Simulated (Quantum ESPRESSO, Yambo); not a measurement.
# Beyond one shot: Mg2Ge (Fm-3m), part 2 of 2

How far does self-consistency move the gap of Mg2Ge (Fm-3m)?

Quantum ESPRESSO 7.5 and Yambo 5.3.0; PBE and many-body steps on it, plane waves. Known limits of the many-body steps: not at the basis limit; no spin-orbit coupling; coarse k mesh.

So far. Step 5 (evGW0, cycle 1): Against G0W0 in Yambo (4×4×4 mesh, 89 bands, screening to 115.6 eV, Godby-Needs plasmon pole), the gap moves by +0.027 eV. Step 6 (evGW0, cycle 2): Against the cycle before, the gap moves by +0.003 eV.

The database entry behind the starting cell differs from later determinations by our own check (0.1 to 0.3 % short, probably kX units), so it need not match the best structure at ambient conditions.

## (7) evGW, cycle 1

This step: evGW on PBE, plane waves, norm-conserving pseudopotentials.

Contents of gw4.in:

```
HF_and_locXC
gw0
dyson
ppa
em1d
rim_cut
RandQpts= 1000000
RandGvec= 1 RL
EXXRLvcs= 116 Ry
VXCRLvcs= 464 Ry
Chimod= "HARTREE"
% BndsRnXp
 1 | 89 |
%
NGsBlkXp= 8.5 Ry
% LongDrXp
 1 | 1 | 1 |
%
% GbndRnge
 1 | 89 |
%
DysSolver= "n"
ExtendOut
PPAPntXp= 27.21138 eV
% QPkrange
 1 | 8 | 18 | 26 |
%
GfnQPdb= "E < ./gw1/ndb.QP"
XfnQPdb= "E < ./gw1/ndb.QP"
```

Started as:

```
$ OMP_NUM_THREADS=1 mpirun -n 4 yambo -F gw4.in -J gw4 -C gw4 > gw4.log
```

Output:

```text
 Yambo, version 5.3.0

 [02] CORE Variables Setup
 =========================

  [... cell, symmetries and grids as in the set-up ...]

  [02.05] Energies & Occupations
  ==============================

  [X] === General ===
  [X] Electronic Temperature                        :  0.000000  0.000000 [eV K]
  [X] Bosonic    Temperature                        :  0.000000  0.000000 [eV K]
  [X] Finite Temperature mode                       : no
  [X] El. density                                   :  0.64752E+24 [cm-3]
[...]
Sx RL components                                 :   9305

   QP @ state[ 1 ] K range                          :   1   8
   QP @ state[ 1 ] b range                          :  18  26
   GF energies kind                                 : Perdew, Burke & Ernzerhof(X)+Perdew, Burke & Ernzerhof(C)+ E < ./gw1/ndb.QP + @E Fit
   GF WF`s kind                                     : Perdew, Burke & Ernzerhof(X)+Perdew, Burke & Ernzerhof(C)
   Xs energies kind                                 : Perdew, Burke & Ernzerhof(X)+Perdew, Burke & Ernzerhof(C)
   Xs WF`s kind                                     : Perdew, Burke & Ernzerhof(X)+Perdew, Burke & Ernzerhof(C)

 [15] Game Over & Game summary
```

This step gave:

```yaml
quasiparticle_gap_on_the_mesh: 0.4485 eV
gap_of_the_density_functional_on_the_mesh: 0.1347 eV
k_of_the_valence_top: 0, 0, 0
k_of_the_conduction_bottom: 0, -0.5, -0.5
least_direct_quasiparticle_gap_on_the_computed_points: 1.700 eV
```

Against G0W0 in Yambo (4×4×4 mesh, 89 bands, screening to 115.6 eV, Godby-Needs plasmon pole), the gap moves by +0.071 eV.

The program's own table gives 0.496 eV, which is too large where the input levels are shifted: this version takes Σc at the unshifted level E₀, yet steps from the shifted one. The value above is the Newton step from E₀, E₀ + Z(Σc + Σx − Vxc), rebuilt from the printed columns.

## (8) evGW, cycle 2

gw5.in, as its differences from gw4.in of step 7:

```diff
@@ -27,3 +27,3 @@
 %
-GfnQPdb= "E < ./gw1/ndb.QP"
-XfnQPdb= "E < ./gw1/ndb.QP"
+GfnQPdb= "E < ./gw4_fix/ndb.QP"
+XfnQPdb= "E < ./gw4_fix/ndb.QP"
```

Started as:

```
$ OMP_NUM_THREADS=1 mpirun -n 4 yambo -F gw5.in -J gw5 -C gw5 > gw5.log
```

Output:

```text
 Yambo, version 5.3.0

 [02] CORE Variables Setup
 =========================

  [... cell, symmetries and grids as in the set-up ...]

  [02.05] Energies & Occupations
  ==============================

  [X] === General ===
  [X] Electronic Temperature                        :  0.000000  0.000000 [eV K]
  [X] Bosonic    Temperature                        :  0.000000  0.000000 [eV K]
  [X] Finite Temperature mode                       : no
  [X] El. density                                   :  0.64752E+24 [cm-3]
[...]
Sx RL components                                 :   9305

   QP @ state[ 1 ] K range                          :   1   8
   QP @ state[ 1 ] b range                          :  18  26
   GF energies kind                                 : Perdew, Burke & Ernzerhof(X)+Perdew, Burke & Ernzerhof(C)+ E < ./gw1/ndb.QP + @E Fit+ E < ./gw4_fix/
   GF WF`s kind                                     : Perdew, Burke & Ernzerhof(X)+Perdew, Burke & Ernzerhof(C)
   Xs energies kind                                 : Perdew, Burke & Ernzerhof(X)+Perdew, Burke & Ernzerhof(C)
   Xs WF`s kind                                     : Perdew, Burke & Ernzerhof(X)+Perdew, Burke & Ernzerhof(C)

 [15] Game Over & Game summary
```

This step gave:

```yaml
quasiparticle_gap_on_the_mesh: 0.4661 eV
gap_of_the_density_functional_on_the_mesh: 0.1347 eV
k_of_the_valence_top: 0, 0, 0
k_of_the_conduction_bottom: 0, -0.5, -0.5
least_direct_quasiparticle_gap_on_the_computed_points: 1.722 eV
```

Against the cycle before, the gap moves by +0.018 eV.

The program's own table gives 0.527 eV, which is too large where the input levels are shifted: this version takes Σc at the unshifted level E₀, yet steps from the shifted one. The value above is the Newton step from E₀, E₀ + Z(Σc + Σx − Vxc), rebuilt from the printed columns.

## (9) evGW, cycle 3

gw6.in, as its differences from gw5.in of step 8:

```diff
@@ -27,3 +27,3 @@
 %
-GfnQPdb= "E < ./gw4_fix/ndb.QP"
-XfnQPdb= "E < ./gw4_fix/ndb.QP"
+GfnQPdb= "E < ./gw5_fix/ndb.QP"
+XfnQPdb= "E < ./gw5_fix/ndb.QP"
```

Started as:

```
$ OMP_NUM_THREADS=1 mpirun -n 4 yambo -F gw6.in -J gw6 -C gw6 > gw6.log
```

Output:

```text
 Yambo, version 5.3.0

 [02] CORE Variables Setup
 =========================

  [... cell, symmetries and grids as in the set-up ...]

  [02.05] Energies & Occupations
  ==============================

  [X] === General ===
  [X] Electronic Temperature                        :  0.000000  0.000000 [eV K]
  [X] Bosonic    Temperature                        :  0.000000  0.000000 [eV K]
  [X] Finite Temperature mode                       : no
  [X] El. density                                   :  0.64752E+24 [cm-3]
[...]
Sx RL components                                 :   9305

   QP @ state[ 1 ] K range                          :   1   8
   QP @ state[ 1 ] b range                          :  18  26
   GF energies kind                                 : Perdew, Burke & Ernzerhof(X)+Perdew, Burke & Ernzerhof(C)+ E < ./gw1/ndb.QP + @E Fit+ E < ./gw4_fix/
   GF WF`s kind                                     : Perdew, Burke & Ernzerhof(X)+Perdew, Burke & Ernzerhof(C)
   Xs energies kind                                 : Perdew, Burke & Ernzerhof(X)+Perdew, Burke & Ernzerhof(C)
   Xs WF`s kind                                     : Perdew, Burke & Ernzerhof(X)+Perdew, Burke & Ernzerhof(C)

 [15] Game Over & Game summary
```

Numbers from this step:

| Quantity | Value |
| --- | --- |
| quasiparticle gap on the mesh | 0.4716 eV |
| gap of the density functional on the mesh | 0.1347 eV |
| k of the valence top | 0, 0, 0 |
| k of the conduction bottom | 0, -0.5, -0.5 |
| least direct quasiparticle gap on the computed points | 1.729 eV |

Against the cycle before, the gap moves by +0.006 eV.

The program's own table gives 0.535 eV, which is too large where the input levels are shifted: this version takes Σc at the unshifted level E₀, yet steps from the shifted one. The value above is the Newton step from E₀, E₀ + Z(Σc + Σx − Vxc), rebuilt from the printed columns.

## (10) Side by side

```
           run   mesh  bands  screening cutoff (eV)  DFT gap (eV)  gap on the mesh (eV)  direct (eV)
          G0W0  4×4×4     89                  115.6         0.135                 0.377        1.596
evGW0, cycle 1  4×4×4     89                  115.6         0.135                 0.405        1.654
evGW0, cycle 2  4×4×4     89                  115.6         0.135                 0.408        1.661
 evGW, cycle 1  4×4×4     89                  115.6         0.135                 0.448        1.700
 evGW, cycle 2  4×4×4     89                  115.6         0.135                 0.466        1.722
 evGW, cycle 3  4×4×4     89                  115.6         0.135                 0.472        1.729
```

## (11) Summary of results

```
G0W0           : 0.377 eV
evGW0, cycle 1 : 0.405 eV
evGW0, cycle 2 : 0.408 eV
evGW, cycle 1  : 0.448 eV
evGW, cycle 2  : 0.466 eV
evGW, cycle 3  : 0.472 eV
known limits   : not at the basis limit; no spin-orbit coupling; coarse k mesh
```

In words: evGW0 ends at 0.41 eV, +0.03 eV from G0W0, after 2 cycles; the last moved the gap by 0.003 eV. evGW ends at 0.47 eV, +0.09 eV from G0W0, after 3 cycles; the last moved the gap by 0.006 eV. Bands and cutoff are finite, so the gap is not at the basis limit. The miss can reach some tenths of an eV and take either sign; the mesh is an error of its own. The 4×4×4 mesh is coarse for this cell, which bears on the long-range parts of exchange and screening. The many-body steps are scalar-relativistic: spin-orbit coupling is not in them.

[Paths, hosts, dates, memory and timing lines, banners, echoed tables and standing remarks are left out of the program output.]

[Logs are printed without paths, hosts, clocks, repeated set-up lines and the standing remarks that a program may print on its own settings, such as how far it seeks lower states.]

[Runs of the session that timed out or met a known fault of the program may be left out.]

[Hosts, paths, dates, database ids (printed as entryN), source tags and the programs' standing remarks are cut or masked in the printed files.]
